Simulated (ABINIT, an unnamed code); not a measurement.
# LiHF2 (R-3m): one GW calculation in two programs, part 2 of 2

Wanted: a cross-check of GW on LiHF2 (R-3m) between programs and kinds of potentials.

ABINIT 10.8.3.22 (patched build) and the unnamed code; LDA and many-body steps on it, plane waves. Known limits of the many-body steps: not at the basis limit.

So far. Step 3 (Screening, 4×4×4 mesh, 30 bands, screening to 114.3 eV): Local fields lower ε∞ by 4 %. Step 4 (ABINIT, norm-conserving, Godby-Needs plasmon pole): The gap on the mesh goes from 8.10 eV to 12.98 eV, a correction of +4.88 eV.

## 6. ABINIT, norm-conserving, contour deformation

This step: G0W0 on LDA, plane waves, norm-conserving pseudopotentials.

File run.abi:

```
acell 3*1.0 Angstrom
rprim 
  1.466983587415 0.846963369091 4.366688724100
  -1.466983587415 0.846963369091 4.366688724100
  0.000000000000 -1.693926738182 4.366688724100
ntypat 3
znucl 3 1 9
natom 4
typat 1 2 3 3
xred 
  0.000000000000 0.000000000000 0.000000000000
  0.500000000000 0.500000000000 0.500000000000
  0.413301880000 0.413301880000 0.413301880000
  0.586698120000 0.586698120000 0.586698120000
pp_dirpath "pseudos"
pseudos "Li.upf, H.upf, F.upf"
ecut 36
ngkpt 4 4 4
nshiftk 1
shiftk 0 0 0
kptopt 1
chksymbreak 0
istwfk *1
occopt 1
irdwfk 1
optdriver 4
nband 30
gwcalctyp 2
ecutsigx 36
symsigma 1
nkptgw 2
kptgw 
  0.5000000000 0.5000000000 0.5000000000
  0.0000000000 0.0000000000 0.0000000000
bdgw 
  8 11
  8 11
ecuteps 4.2
irdscr 1
indata_prefix "in"
outdata_prefix "out"
tmpdata_prefix "tmp"
```

Started as:

```bash
$ abinit run.abi > log
```

Numbers of over 12 decimals in the logs are rounded to 6 here.

Log:

```text
.Version 10.8.3.22 of ABINIT. v10.8.2 released Aug 2026.

 Symmetries : space group R-3 m (#166); Bravais hR (rhombohedral)
[... echo of the input left out ...]
== DATASET  1 ==================================================================
-   mpi_nproc: 1, omp_nthreads: -1 (-1 if OMP is not activated)

--- !DatasetInfo
iteration_state: {dtset: 1, }
dimensions: {natom: 4, nkpt: 13, mband: 30, nsppol: 1, nspinor: 1, nspden: 1, mpw: 2290, }
cutoff_energies: {ecut:  36.0, pawecutdg:  -1.0, }
electrons: {nelect:   1.80000000E+01, charge:   0.00000000E+00, occopt:   1.00000000E+00, tsmear:   1.00000000E-02, }

 SIGMA: Calculation of the GW corrections

 Based on a program developped by R.W. Godby, V. Olevano, G. Onida, and L. Reining.
 Incorporated in ABINIT by V. Olevano, G.-M. Rignanese, and M. Torrent.
.Using double precision arithmetic ; gwpc =  8

[... cell and pseudopotentials left out ...]
--------------------------------------------------------------------------------

 ==== K-mesh for the wavefunctions ====
 Number of points in the irreducible wedge :    13
[... list of points left out ...]
 Together with 12 symmetry operations and time-reversal symmetry
 yields    64 points in the full Brillouin Zone.

 ==== Q-mesh for screening function ====
 Number of points in the irreducible wedge :    13
[... list of points left out ...]
 Together with 12 symmetry operations and time-reversal symmetry
 yields    64 points in the full Brillouin Zone.

 vcoul_init : cutoff-mode = AUXILIARY_FUNCTION
 q-points for optical limit:   1
     1)      0.000010    0.000020    0.000030
 setmesh: FFT mesh size selected  =    48x   48x   48
          total number of points  =       110592

 Number of electrons calculated from density =   18.0000; Expected =   18.0000
[...]
number of omega for Sigma on real axis              0
 max omega for Sigma on real axis  [eV]           0.00
 zcut for avoiding poles [eV]                     0.10

 EPSILON^-1 parameters (SCR file):
 dimension of the eps^-1 matrix on file             97
 dimension of the eps^-1 matrix used                97
 number of plane-waves for wavefunctions          2267
 number of bands                                    30
 number of q-points in IBZ                          13
 number of frequencies                              24
 number of real frequencies                         16
 number of imag frequencies                          8

 matrix elements of self-energy operator (all in [eV])

 Perturbative Calculation

--- !SelfEnergy_ee
iteration_state: {dtset: 1, }
kpoint     : [   0.500,    0.500,    0.500, ]
spin       : 1
KS_gap     :    8.980
QP_gap     :   13.960
Delta_QP_KS:    4.979
data: !SigmaeeData |
     Band     E0 <VxcDFT>   SigX SigC(E0)      Z dSigC/dE  Sig(E)    E-E0       E
        8  -2.764 -22.870 -31.005   5.017   0.822  -0.216 -25.433  -2.563  -5.327
        8   0.000   0.000   0.000   0.000   0.000   0.000   0.000   0.000   0.000
        9  -2.764 -22.870 -31.005   5.017   0.822  -0.216 -25.433  -2.563  -5.327
[...]
--- !SelfEnergy_ee
iteration_state: {dtset: 1, }
kpoint     : [   0.000,    0.000,    0.000, ]
spin       : 1
KS_gap     :    8.306
QP_gap     :   13.206
Delta_QP_KS:    4.901
data: !SigmaeeData |
     Band     E0 <VxcDFT>   SigX SigC(E0)      Z dSigC/dE  Sig(E)    E-E0       E
[...]
11  10.038  -9.600  -3.792  -2.757   0.895  -0.117  -6.867   2.733  12.771
       11   0.000   0.000   0.000  -0.001   0.000   0.000  -0.001  -0.001  -0.001

== END DATASET(S) ==============================================================
================================================================================

 -outvars: echo values of variables after computation  --------
           etotal      0.0000000000E+00
            nband          30
             nkpt          13
          spgroup         166
 [... the other variables as echoed above ...]

 Calculation completed.
```

This step gave:

```
G0W0 gap on the points computed              : 12.96 eV
starting gap on the mesh                     : 8.102 eV
k of the valence top                         : 0.5, 0.5, 0.5
k of the conduction bottom                   : 0, 0, 0
Z at the valence top                         : 0.822
Z at the conduction bottom                   : 0.895
least direct G0W0 gap on the computed points : 13.21 eV
```

Against G0W0 in ABINIT (4×4×4 mesh, 30 bands, screening to 114.3 eV, Godby-Needs plasmon pole), the gap moves by −0.023 eV.

## 7. The unnamed code, norm-conserving, Godby-Needs plasmon pole

This step: unnamed code; G0W0 on LDA, plane waves, norm-conserving pseudopotentials.

G0W0 replaces the xc potential by the self-energy, built once from these orbitals. Only a window of levels is corrected, while the sums run over the empty bands that the input names.

File input.yaml:

```yaml
crystal:
  lattice:
    - [1.4669835874, 0.8469633691, 4.3666887241]
    - [-1.4669835874, 0.8469633691, 4.3666887241]
    - [0.0, -1.6939267382, 4.3666887241]
  atoms:
    - { symbol: Li, position: [0.0, 0.0, 0.0] }
    - { symbol: H, position: [0.5, 0.5, 0.5] }
    - { symbol: F, position: [0.41330188, 0.41330188, 0.41330188] }
    - { symbol: F, position: [0.58669812, 0.58669812, 0.58669812] }
kpoints:
  mp_grid: { grid: [4, 4, 4] }
hamiltonian:
  xc: lda
  pseudopotentials: { kind: nc, accuracy: standard }
scf:
  occupations: { method: fixed }
gw:
  n_empty_bands: 21
  ecut_chi: 114.29
  qp_bands: [v2, c2]
  qp_kpoints: [[0.5, 0.5, 0.5], [0.0, 0.0, 0.0]]
  screening: { model: godby_needs }
  pair_densities: pseudo
  plasmon_pole_fit_frequency: 27.6119
basis:
  ecutwfc: 979.61
```

Started as:

```bash
$ dft run input.yaml --threads 1 --pin off --max-ram 1382MiB --backend cpu --events-out ev --progress --plain --runs-dir out
```

Log:

```text
Warning: basis.ecutwfc = 979.61 eV is below the records' recommended 1142.878222 eV, and the density's cutoff is lower with it unless basis.ecutrho_ratio is high enough to keep the records' density cutoff: compare with a run at a higher cutoff
Engine: dft, aarch64-unknown-linux-gnu
Pseudopotentials: kind: nc
Pseudopotential: Li, nc, valence charge 3, recommended cutoff 1006.821291 eV (normal), Li.nc.paw (PseudoDojo's, or run here from an input of PseudoDojo's; its table is named by hamiltonian.pseudopotentials.accuracy)
Pseudopotential: H, nc, valence charge 1, recommended cutoff 1006.821291 eV (normal), H.nc.paw (PseudoDojo's, or run here from an input of PseudoDojo's; its table is named by hamiltonian.pseudopotentials.accuracy)
Pseudopotential: F, nc, valence charge 7, recommended cutoff 1142.878222 eV (normal), F.nc.paw (PseudoDojo's, or run here from an input of PseudoDojo's; its table is named by hamiltonian.pseudopotentials.accuracy)
Functional definition: SPW92
  exchange = slater_x
  correlation = pw_c
Crystal: 4 atoms, lattice volume = 32.553 Å³
Basis set: ecut = 979.61 eV, 2267 PW (Γ)
Bands: 13, of which v1, the nominal top of the filled ones, is band 9 counted from 1 (8 counted from 0)
Symmetry: 12 space group operations
Space group: R-3m (ITA 166), of the structure as read, at distance tolerance 3.2e-5 Å
k-points: 13 of 64
Non-local potential: Li, projectors of the file, l = 0: 2, l = 1: 2
Non-local potential: H, projectors of the file, l = 0: 2, l = 1: 1
Non-local potential: F, projectors of the file, l = 0: 2, l = 1: 2, l = 2: 1
Initial density: superposition of atomic densities (chi_scale 0.1, normalization cell, long waves kept (reshape's long-wave potential 0.05 eV rms))
Initial wavefunctions: pseudopotential atomic-orbital guess
Functional: x = slater, c = lda
SCF iter   1: F=—  HF=-1552.496298 eV  |F-HF|=—  |Δ(HF+E_count)|=         —  Δρ=6.98e-2  dr2=1.60e0  ethr=3.10e-3  ⟨swp⟩=4.2  Hψ=830  notcnv=0  defer=24
preconditioner: auto → none  [insulator: Δε(μ)=8.724 eV  Ē_g=20.943 eV  n_scr=2 (ndim 8)  ℏωp=26.0 eV  f_vac=0.000  ε∞_Penn≈2.5]
SCF iter   2: F=—  HF=-1551.781701 eV  |F-HF|=—  |Δ(HF+E_count)|=   7.15e-1  Δρ=3.00e-2  dr2=1.43e-1  ethr=3.10e-3  ⟨swp⟩=3.4  Hψ=427  notcnv=0  defer=25
SCF iter   3: F=—  HF=-1551.722052 eV  |F-HF|=—  |Δ(HF+E_count)|=   5.96e-2  Δρ=1.05e-2  dr2=2.25e-2  ethr=7.93e-4  ⟨swp⟩=2.1  Hψ=313  notcnv=0  defer=26
SCF iter   4: F=—  HF=-1551.714955 eV  |F-HF|=—  |Δ(HF+E_count)|=   7.10e-3  Δρ=3.26e-3  dr2=1.18e-3  ethr=1.25e-4  ⟨swp⟩=2.9  Hψ=298  notcnv=0  defer=26
SCF iter   5: F=—  HF=-1551.714693 eV  |F-HF|=—  |Δ(HF+E_count)|=   2.62e-4  Δρ=8.28e-4  dr2=3.61e-5  ethr=6.57e-6  ⟨swp⟩=2.3  Hψ=295  notcnv=0  defer=26
SCF iter   6: F=—  HF=-1551.714696 eV  |F-HF|=—  |Δ(HF+E_count)|=   2.91e-6  Δρ=3.99e-5  dr2=1.39e-7  ethr=2.01e-7  ⟨swp⟩=1.5  Hψ=185  notcnv=0  defer=19
SCF iter   7: F=-1551.714696 eV  HF=-1551.714696 eV  |F-HF|=2.94e-9  |Δ(HF+E_count)|=   3.52e-8  Δρ=5.49e-6  dr2=4.23e-9  ethr=5.56e-10  ⟨swp⟩=6.5  Hψ=802  notcnv=0
SCF 1 converged in 7 iterations: F = -1551.714696 eV  dr2 = 4.23e-9
NSCF: frozen V_eff on 13 k-points
G₀W₀ screening: q 1/13
[... further progress lines ...]
NSCF: frozen V_eff on 1 k-points
NSCF: frozen V_eff on 1 k-points
[...]
SCF converged after 7 iterations
Free energy (F): -1551.714696 eV
Harris-Foulkes:  -1551.714696 eV  (|F-HF|=2.94e-9)
Internal energy: -1551.714696 eV  (E = F + TS)
E sigma→0 (E₀):  -1551.714696 eV
Fermi energy:    -1.169865 eV
--- Per-component energies (eV) ---
  E_band       = -199.764531
  E_kinetic    = 1036.542561
  E_local      = -1506.899651  (includes V_loc(G=0)·N_el)
  E_nonlocal   = -273.136531
  E_hartree    = 474.557791
  E_xc         = -348.424423
  E_vxc        = -405.386069  (∫ρ·V_xc dr)
  E_ewald      = -934.354444
  E_smearing   = -0.000000  (= −TS)
  E_closure    = -0.000000  (closes the sum)
  Σ components = -1551.714696   (vs F -1551.714696, Δ=0.00e0)
--- Band table (eV; the first three rows and the last of 13) ---
  k-point 0: bands = [... 5 lower, -1.5773, -1.5028, -1.3733, -1.3733, 6.9317, 11.6315, 15.6454, 17.4136]
  k-point 1: bands = [... 5 lower, -2.1037, -1.7745, -1.5783, -1.5720, 8.5059, 13.2969, 14.7268, 16.6580]
  k-point 2: bands = [... 5 lower, -2.7059, -1.9355, -1.8044, -1.7468, 10.3985, 12.4121, 14.9671, 16.7205]
  k-point 12: bands = [... 5 lower, -1.7673, -1.7673, -1.1699, -1.1699, 7.8097, 11.0750, 14.7095, 18.3649]
--- G₀W₀: ω_p = 27.6119 eV, 64 q-points, 21 empty bands' worth ---
  eigenvalues of the whole cell's RPA ε∞ on this k-mesh (on a slab, of 1 + 4πα/V) = 1.8086, 1.8086, 2.0833; static W/v taken at q = 0 is 0.541416
  GN-PPA: 86914/518137 pairs with Re ω̃² < 0 across q-mesh
    ik  band        ε_KS         Σx   Σc(E_QP)       V_xc       Z   E_QP_lin       E_QP  E_QP is
     0     8     -1.3733   -30.9475     5.6263   -22.6674  0.8308    -4.0681    -4.0271  root
     0     9     -1.3733   -30.9475     5.6263   -22.6674  0.8308    -4.0681    -4.0271  root
     0    10      6.9317    -6.0719    -2.7255   -11.0805  0.8996     9.2304     9.2148  root
     0    11     11.6315    -3.7919    -3.0882    -9.5999  0.9016    14.3758    14.3513  root
    12     8     -1.1699   -31.0971     5.6111   -22.8697  0.8312    -3.8243    -3.7861  root
    12     9     -1.1699   -31.0971     5.6111   -22.8697  0.8312    -3.8243    -3.7861  root
    12    10      7.8097    -5.3548    -2.7444   -10.5000  0.8994    10.2284    10.2106  root
    12    11     11.0750    -6.7404    -3.0318   -12.4877  0.8905    13.8184    13.7906  root
```

Run time: 11 s. Hardware: 1 thread; peak memory 0.29 GiB.

In the SCF lines HF is the Harris–Foulkes energy and dr2 the Hartree energy of the density residual, in eV; the loop may stop once dr2 is under the threshold and the program's other checks hold. Hψ counts applications of the Hamiltonian.

This step gave:

```yaml
g0w0_gap_on_the_points_computed: 13.00 eV
starting_gap_on_the_mesh: 8.102 eV
z_at_the_valence_top: 0.8312
z_at_the_conduction_bottom: 0.8996
k_of_the_valence_top: -0.5, -0.5, -0.5
k_of_the_conduction_bottom: 0, 0, 0
gap_by_the_linearised_equation: 13.05 eV
```

Against G0W0 in ABINIT (4×4×4 mesh, 30 bands, screening to 114.3 eV, Godby-Needs plasmon pole), the gap moves by +0.016 eV.

## 8. The unnamed code, PAW, contour deformation

This step: G0W0 on LDA, plane waves, PAW.

input.yaml, the sections that differ from step 7:

```yaml
hamiltonian:
  xc: lda
gw:
  n_empty_bands: 21
  ecut_chi: 114.29
  qp_bands: [v2, c2]
  qp_kpoints: [[0.5, 0.5, 0.5], [0.0, 0.0, 0.0]]
  screening: { model: contour_deformation }
# crystal, kpoints, scf: as in step 7
# basis: removed
```

Log:

```text
[...]
Crystal: 4 atoms, lattice volume = 32.553 Å³
Basis set: ecut = 420 eV, 645 PW (Γ)
Bands: 13, of which v1, the nominal top of the filled ones, is band 9 counted from 1 (8 counted from 0)
Symmetry: 12 space group operations
[...]
k-points: 13 of 64
[...]
SCF iter   1: F=—  HF=-1808.793518 eV  |F-HF|=—  |Δ(HF+E_count)|=         —  Δρ=1.75e-2  dr2=6.99e-2  ethr=1.77e-3  ⟨swp⟩=4.0  Hψ=727  notcnv=0  defer=20
[...]
SCF iter   6: F=-1808.766967 eV  HF=-1808.766967 eV  |F-HF|=2.09e-9  |Δ(HF+E_count)|=   1.25e-8  Δρ=4.96e-6  dr2=5.22e-9  ethr=5.56e-10  ⟨swp⟩=4.8  Hψ=661  notcnv=0
SCF 1 converged in 6 iterations: F = -1808.766967 eV  dr2 = 5.22e-9
[...]
NSCF: frozen V_eff on 13 k-points
G₀W₀ screening: q 1/13
[... further progress lines ...]
[...]
SCF converged after 6 iterations
Free energy (F): -1808.766967 eV
[...]
Internal energy: -1808.766967 eV  (E = F + TS)
E sigma→0 (E₀):  -1808.766967 eV
Fermi energy:    -1.133733 eV
[...]
--- Band table (eV; the first three rows and the last of 13) ---
  k-point 0: bands = [... 5 lower, -1.5421, -1.4314, -1.3387, -1.3387, 6.9494, 11.6366, 15.6773, 17.4232]
  k-point 1: bands = [... 5 lower, -2.0715, -1.7411, -1.5440, -1.5029, 8.5268, 13.3073, 14.7365, 16.6902]
  k-point 2: bands = [... 5 lower, -2.6784, -1.9035, -1.7696, -1.6782, 10.4113, 12.4278, 14.9786, 16.7286]
  k-point 12: bands = [... 5 lower, -1.7331, -1.7331, -1.1337, -1.1337, 7.8290, 11.0920, 14.7391, 18.3620]
--- G₀W₀: contour deformation, 5 samples at zero and on the imaginary axis and 2 off it, 64 q-points, 21 empty bands' worth ---
[...]
0     8     -1.3387   -32.2449     5.7182   -24.2400  0.8190    -3.6666    -3.6253  root
     0     9     -1.3387   -32.2449     5.7182   -24.2400  0.8190    -3.6666    -3.6253  root
     0    10      6.9494    -6.8628    -2.7394   -11.9672  0.8952     9.3382     9.3145  root
     0    11     11.6366    -4.1002    -3.1245    -9.9737  0.8957    14.4251    14.3856  root
    12     8     -1.1337   -32.4190     5.7017   -24.4703  0.8197    -3.4199    -3.3807  root
    12     9     -1.1337   -32.4190     5.7017   -24.4703  0.8197    -3.4199    -3.3807  root
    12    10      7.8290    -5.8947    -2.7658   -11.1456  0.8941    10.3416    10.3140  root
    12    11     11.0920    -7.7187    -3.0621   -13.5392  0.8838    13.8923    13.8503  root
```

Wall time 4.6 s (1 thread); peak memory 0.27 GiB.

Numbers from this step:

```yaml
g0w0_gap_on_the_points_computed: 12.70 eV
starting_gap_on_the_mesh: 8.083 eV
z_at_the_valence_top: 0.8197
z_at_the_conduction_bottom: 0.8952
k_of_the_valence_top: -0.5, -0.5, -0.5
k_of_the_conduction_bottom: 0, 0, 0
gap_by_the_linearised_equation: 12.76 eV
```

Against G0W0 in ABINIT (4×4×4 mesh, 30 bands, screening to 114.3 eV, contour deformation), the gap moves by −0.267 eV.

## 9. The unnamed code, norm-conserving, contour deformation

This step: G0W0 on LDA, plane waves, norm-conserving pseudopotentials.

input.yaml: that of step 8 with these lines changed.

```diff
@@ -14,2 +14,3 @@
   xc: lda
+  pseudopotentials: { kind: nc, accuracy: standard }
 scf:
@@ -22 +23,4 @@
   screening: { model: contour_deformation }
+  pair_densities: pseudo
+basis:
+  ecutwfc: 979.61
```

Log:

```text
[...]
Crystal: 4 atoms, lattice volume = 32.553 Å³
Basis set: ecut = 979.61 eV, 2267 PW (Γ)
Bands: 13, of which v1, the nominal top of the filled ones, is band 9 counted from 1 (8 counted from 0)
Symmetry: 12 space group operations
[...]
k-points: 13 of 64
[...]
0    10      6.9317    -6.0719    -2.7329   -11.0805  0.8954     9.2291     9.2073  root
     0    11     11.6315    -3.7919    -3.1122    -9.5999  0.8960    14.3648    14.3272  root
    12     8     -1.1699   -31.0971     5.6428   -22.8697  0.8232    -3.8070    -3.7545  root
    12     9     -1.1699   -31.0971     5.6428   -22.8697  0.8232    -3.8070    -3.7545  root
    12    10      7.8097    -5.3548    -2.7563   -10.5000  0.8947    10.2239    10.1987  root
    12    11     11.0750    -6.7404    -3.0578   -12.4877  0.8844    13.8040    13.7646  root
[key lines of the parts left out:]
SCF converged after 7 iterations
Free energy (F): -1551.714696 eV
Fermi energy:    -1.169865 eV
```

Wall time 11 s (1 thread); peak memory 0.27 GiB.

Numbers from this step:

```yaml
g0w0_gap_on_the_points_computed: 12.96 eV
starting_gap_on_the_mesh: 8.102 eV
k_of_the_valence_top: -0.5, -0.5, -0.5
k_of_the_conduction_bottom: 0, 0, 0
gap_by_the_linearised_equation: 13.04 eV
```

Against G0W0 in ABINIT (4×4×4 mesh, 30 bands, screening to 114.3 eV, contour deformation), the gap moves by −0.0002 eV.

## 10. The runs together

Times are wall times on the hardware named with each run, good to a factor of about two. A run's time includes the screening step that it read.

| run | mesh | bands | screening cutoff (eV) | DFT gap (eV) | gap on the mesh (eV) | direct (eV) | ε∞ used | time |
| --- | --- | --- | --- | --- | --- | --- | --- | --- |
| ABINIT, norm-conserving, Godby-Needs plasmon pole | 4×4×4 | 30 | 114.3 | 8.102 | 12.985 | 13.232 | 1.89 | - |
| ABINIT, norm-conserving, contour deformation | 4×4×4 | 30 | 114.3 | 8.102 | 12.962 | 13.207 | 1.89 | - |
| unnamed code, norm-conserving, Godby-Needs plasmon pole | 4×4×4 | 30 | 114.29 | 8.102 | 13.001 | - | 1.90 | 11 s |
| unnamed code, PAW, contour deformation | 4×4×4 | 30 | 114.29 | 8.083 | 12.695 | - | 1.91 | 4.6 s |
| unnamed code, norm-conserving, contour deformation | 4×4×4 | 30 | 114.29 | 8.102 | 12.962 | - | 1.90 | 11 s |

## 11. Results

```json
{"ABINIT, norm-conserving, Godby-Needs plasmon pole": "12.985 eV", "ABINIT, norm-conserving, contour deformation": "12.962 eV", "unnamed code, norm-conserving, Godby-Needs plasmon pole": "13.001 eV", "unnamed code, PAW, contour deformation": "12.695 eV", "unnamed code, norm-conserving, contour deformation": "12.962 eV", "known limits": "not at the basis limit"}
```

**Reading.** The unnamed code, norm-conserving, Godby-Needs plasmon pole lies +0.016 eV from ABINIT, norm-conserving, Godby-Needs plasmon pole; the starts differ by −0.001 eV and the shifts by +0.017 eV. The unnamed code solves the quasiparticle equation for its root while ABINIT linearises it; linearised, the unnamed code gives 13.055 eV, +0.070 eV from ABINIT. The unnamed code, PAW, contour deformation lies −0.267 eV from ABINIT, norm-conserving, contour deformation; the starts differ by −0.019 eV and the shifts by −0.248 eV. The unnamed code solves the quasiparticle equation for its root while ABINIT linearises it; linearised, the unnamed code gives 12.758 eV, −0.204 eV from ABINIT. The unnamed code, norm-conserving, contour deformation lies −0.0002 eV from ABINIT, norm-conserving, contour deformation; the starts differ by −0.001 eV and the shifts by +0.0004 eV. The unnamed code solves the quasiparticle equation for its root while ABINIT linearises it; linearised, the unnamed code gives 13.036 eV, +0.074 eV from ABINIT. Rows with PAW differ in potentials and in the treatment of core-valence exchange; only pairs with norm-conserving files and the same frequency model test the programs themselves. The unnamed code builds its density on the GW mesh itself and its time holds the whole chain; ABINIT read a density from a denser mesh. Bands and cutoff are finite, so the gap is not at the basis limit. The miss can reach some tenths of an eV and take either sign; the mesh is an error of its own. In the G0W0 runs levels were corrected at 2 k points alone, so a gap called «on the mesh» is the least over those, and an edge elsewhere would be missed.

[Paths, hosts, dates, memory and timing lines, banners, echoed tables and standing remarks are left out of the program output.]

[Logs are printed without paths, hosts, clocks, repeated set-up lines and the standing remarks that a program may print on its own settings, such as how far it seeks lower states.]

[Runs of the session that timed out or met a known fault of the program may be left out.]

[Hosts, paths, dates, database ids (printed as entryN), source tags and the programs' standing remarks are cut or masked in the printed files.]

[G0W0 gaps are taken among the corrected bands and points alone; a level outside them can change the order at an edge.]

[Where the unnamed code stands beside ABINIT at settings called matched, ABINIT's density can come from a denser mesh and the files from another edition; pairs whose starting gaps differed by over 0.03 eV were left out, so agreement reads better than it is.]
